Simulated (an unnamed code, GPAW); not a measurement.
# Accuracy in the optics of CrTeSe (model structure), part 2 of 2

Aim: to see which settings the spectrum of CrTeSe (model structure) depends on. The structure is a model built here, which may or may not match a known phase. The cell is first relaxed with the unnamed code.

GPAW 26.7.0; DFT, LDA, plane-wave PAW (GPAW data sets), scalar-relativistic, RPA, optical limit.

So far. Step 3 (Ground state): There are states at the Fermi level within the smearing, so the occupations stay smeared and the carriers get a Drude term. Step 6 (Broadening, 0.3 eV): The strongest peak goes from 9.76 to 9.68 eV.

**8. Carrier damping, 0.01 eV**

The Drude term's damping is changed.

Input file df.py:

```python
from gpaw.response.df import DielectricFunction

df = DielectricFunction('full.gpw', frequencies={'type': 'nonlinear', 'domega0': 0.03, 'omega2': 8},
                        ecut=50,
                        eta=0.15,
                        nbands=44,
                        truncation='2D',
                        rate=0.01,
                        txt='df.txt')
for direction in ['x']:
    df.get_polarizability(xc='RPA', direction=direction, filename=f'df_{direction}.csv')
```

Command:

```console
$ OMP_NUM_THREADS=1 python df.py
```

Numbers of over 12 decimals in the logs are rounded to 6 here.

The log of the run:

```text
Using integrator: PointIntegrator
NonLinearFrequencyDescriptor(from 0.000 to 32.976 eV, 407 points)
Nonperiodic BCs:  [False False  True]
Using integrator: PointIntegrator
NonLinearFrequencyDescriptor(from 0.000 to 32.976 eV, 407 points)
Nonperiodic BCs:  [False False  True]
Using integrator: PointIntegrator

Calculating chi0 body with:
    Ground state adapter containing:
    Number of spins: 2
    Number of kpoints: 900
    Number of irreducible kpoints: 91
    Number of completely occupied states: 6
    Number of partially occupied states: 11

[...]
Integral kind: spectral function wings

Calculating drude chi0 with:
    Number of frequency points:407
    Plasma frequency decay rate: 0.01 eV

    Ground state adapter containing:
    Number of spins: 2
    Number of kpoints: 900
    Number of irreducible kpoints: 91
    Number of completely occupied states: 6
    Number of partially occupied states: 11

Symmetries of q_c:
    Direct symmetries (Uq -> q): 6
    Indirect symmetries (TUq -> q): 6
In total 12 allowed symmetries.

91 groups of equivalent kpoints. 89.888889% reduction.

Integral kind: intraband
Plasma frequency:
[[1.99-0.j 0.  +0.j 0.  +0.j]
 [0.  +0.j 1.99-0.j 0.  +0.j]
 [0.  +0.j 0.  +0.j 0.03-0.j]]
```

Numbers from this step:

| Property | Result |
| --- | --- |
| strongest absorbance peak | 9.757 eV |
| peak absorbance | 13.72 % |

The absorbance of the free sheet has structure finer than the step of the table below, so its rows give means over 0.5 eV, whole bins alone (the curve runs from 0.305 to 15.9 eV). Peaks (eV: height): base run 2.39: 10.6, 4.38: 10.1, 7.61: 10.6, 9.75: 13.7, 13.69: 12.4; carrier damping, 0.01 eV 2.39: 10.6, 4.38: 10.1, 7.61: 10.6, 9.75: 13.7, 13.69: 12.4.

The runs together. Absorbance of the free sheet against photon energy; means over each step:

| photon energy (eV) | base run (%) | carrier damping, 0.01 eV (%) |
| --- | --- | --- |
| 1.0 | 6.95 | 6.80 |
| 1.5 | 8.53 | 8.47 |
| 2.0 | 8.38 | 8.35 |
| 2.5 | 10.2 | 10.1 |
| 3.0 | 9.43 | 9.42 |
| 3.5 | 8.89 | 8.88 |
| 4.0 | 8.77 | 8.76 |
| 4.5 | 9.48 | 9.47 |
| 5.0 | 7.90 | 7.89 |
| 5.5 | 7.34 | 7.33 |
| 6.0 | 6.18 | 6.18 |
| 6.5 | 6.72 | 6.71 |
| 7.0 | 9.52 | 9.52 |
| 7.5 | 10.5 | 10.5 |
| 8.0 | 9.14 | 9.13 |
| 8.5 | 9.86 | 9.86 |
| 9.0 | 12.1 | 12.1 |
| 9.5 | 13.6 | 13.6 |
| 10.0 | 13.2 | 13.2 |
| 10.5 | 11.4 | 11.4 |
| 11.0 | 9.68 | 9.68 |
| 11.5 | 8.94 | 8.94 |
| 12.0 | 9.85 | 9.85 |
| 12.5 | 9.90 | 9.90 |
| 13.0 | 11.1 | 11.1 |
| 13.5 | 12.1 | 12.1 |
| 14.0 | 11.5 | 11.5 |
| 14.5 | 9.81 | 9.81 |
| 15.0 | 9.52 | 9.52 |
| 15.5 | 8.78 | 8.78 |

The strongest peak stays at 9.76 eV.

**9. Local-field cutoff, 15 eV**

The size of the dielectric matrix is changed.

Input file df.py:

```python
from gpaw.response.df import DielectricFunction

df = DielectricFunction('full.gpw', frequencies={'type': 'nonlinear', 'domega0': 0.03, 'omega2': 8},
                        ecut=15,
                        eta=0.15,
                        nbands=44,
                        truncation='2D',
                        rate=0.03,
                        txt='df.txt')
for direction in ['z']:
    df.get_polarizability(xc='RPA', direction=direction, filename=f'df_{direction}.csv')
```

Command:

```console
$ OMP_NUM_THREADS=1 python df.py
```

The log of the run:

```text
Using integrator: PointIntegrator
NonLinearFrequencyDescriptor(from 0.000 to 32.976 eV, 407 points)
Nonperiodic BCs:  [False False  True]
Using integrator: PointIntegrator
NonLinearFrequencyDescriptor(from 0.000 to 32.976 eV, 407 points)
Nonperiodic BCs:  [False False  True]
Using integrator: PointIntegrator

Calculating chi0 body with:
    Ground state adapter containing:
    Number of spins: 2
    Number of kpoints: 900
    Number of irreducible kpoints: 91
    Number of completely occupied states: 6
    Number of partially occupied states: 11

[...]
Integral kind: spectral function wings

Calculating drude chi0 with:
    Number of frequency points:407
    Plasma frequency decay rate: 0.03 eV

    Ground state adapter containing:
    Number of spins: 2
    Number of kpoints: 900
    Number of irreducible kpoints: 91
    Number of completely occupied states: 6
    Number of partially occupied states: 11

Symmetries of q_c:
    Direct symmetries (Uq -> q): 6
    Indirect symmetries (TUq -> q): 6
In total 12 allowed symmetries.

91 groups of equivalent kpoints. 89.888889% reduction.

Integral kind: intraband
Plasma frequency:
[[1.99-0.j 0.  +0.j 0.  +0.j]
 [0.  +0.j 1.99-0.j 0.  +0.j]
 [0.  +0.j 0.  +0.j 0.03-0.j]]
```

The local-field cutoff is low, so local fields may not be converged.

The Im polarisability per area has structure finer than the step of the table below, so its rows give means over 0.5 eV, whole bins alone (the curve runs from 0.305 to 15.9 eV). Peaks (eV: height): base run 10.10: 1.69, 14.04: 1.66; local-field cutoff, 15 eV 9.48: 3.01.

The runs together. Table of Im polarisability per area by photon energy; means over each step:

| photon energy (eV) | base run (Å) | local-field cutoff, 15 eV (Å) |
| --- | --- | --- |
| 1.0 | 0.0144 | 0.0152 |
| 1.5 | 0.0295 | 0.0323 |
| 2.0 | 0.0367 | 0.0373 |
| 2.5 | 0.0492 | 0.0485 |
| 3.0 | 0.0526 | 0.0521 |
| 3.5 | 0.0449 | 0.0457 |
| 4.0 | 0.0443 | 0.0482 |
| 4.5 | 0.0580 | 0.0714 |
| 5.0 | 0.0844 | 0.108 |
| 5.5 | 0.102 | 0.127 |
| 6.0 | 0.146 | 0.191 |
| 6.5 | 0.213 | 0.282 |
| 7.0 | 0.255 | 0.368 |
| 7.5 | 0.333 | 0.505 |
| 8.0 | 0.447 | 0.733 |
| 8.5 | 0.491 | 1.07 |
| 9.0 | 0.846 | 2.42 |
| 9.5 | 1.32 | 2.89 |
| 10.0 | 1.63 | 2.23 |
| 10.5 | 1.60 | 1.86 |
| 11.0 | 1.47 | 1.58 |
| 11.5 | 1.46 | 1.54 |
| 12.0 | 1.38 | 1.53 |
| 12.5 | 1.38 | 1.31 |
| 13.0 | 1.24 | 1.23 |
| 13.5 | 1.45 | 1.12 |
| 14.0 | 1.61 | 0.867 |
| 14.5 | 1.33 | 0.654 |
| 15.0 | 1.01 | 0.540 |
| 15.5 | 0.875 | 0.498 |

**10. Result**

Missteps, static runs and runs along another axis are left out of this table.

The series side by side:

| no. | run | strongest absorbance peak (eV) |
| --- | --- | --- |
| 1 | dielectric function, RPA | 9.756 |
| 2 | broadening, 0.3 eV | 9.677 |
| 3 | carrier damping, 0.01 eV | 9.757 |

**11. What came out**

```yaml
strongest_absorbance_peak: 9.76 eV
peak_absorbance: 13.7 %
```

In the base run the highest peak of the absorbance, the carriers’ rise at the lowest energies apart, is 13.7 % of normally incident light, at 9.76 eV (E ∥ x, up to 16 eV). The carriers' damping of 0.03 eV is typed, not computed; it shapes the response at the lowest energies. Spin-orbit coupling is left out although heavy atoms are present. The magnetic state comes from one start and need not be the lowest. The sum runs over mesh points, so small or evenly spaced maxima can still be ripples of the mesh. The curves end at 16 eV, about where the summed bands run out. GPAW gives the polarisability directly, with the Coulomb interaction cut off across the sheet. In this version of GPAW the matrix elements of the optical limit are incomplete, which can lower ε − 1 by up to a tenth where first-row anions or d states rule, and shift it by more in d metals. GPAW's carrier term has the form −ωp²/(ω + i·rate)², which damps like twice the rate and fails at low energy, so the curves leave the lowest energies out.

[Machine, clock and banner lines and Python warnings are left out of the logs.]

[Logs are printed without paths, hosts, clocks, repeated set-up lines and the standing remarks that a program may print on its own settings, such as how far it seeks lower states.]

[Hosts, paths, dates, database ids (printed as entryN), source tags and the programs' standing remarks are cut or masked in the printed files.]
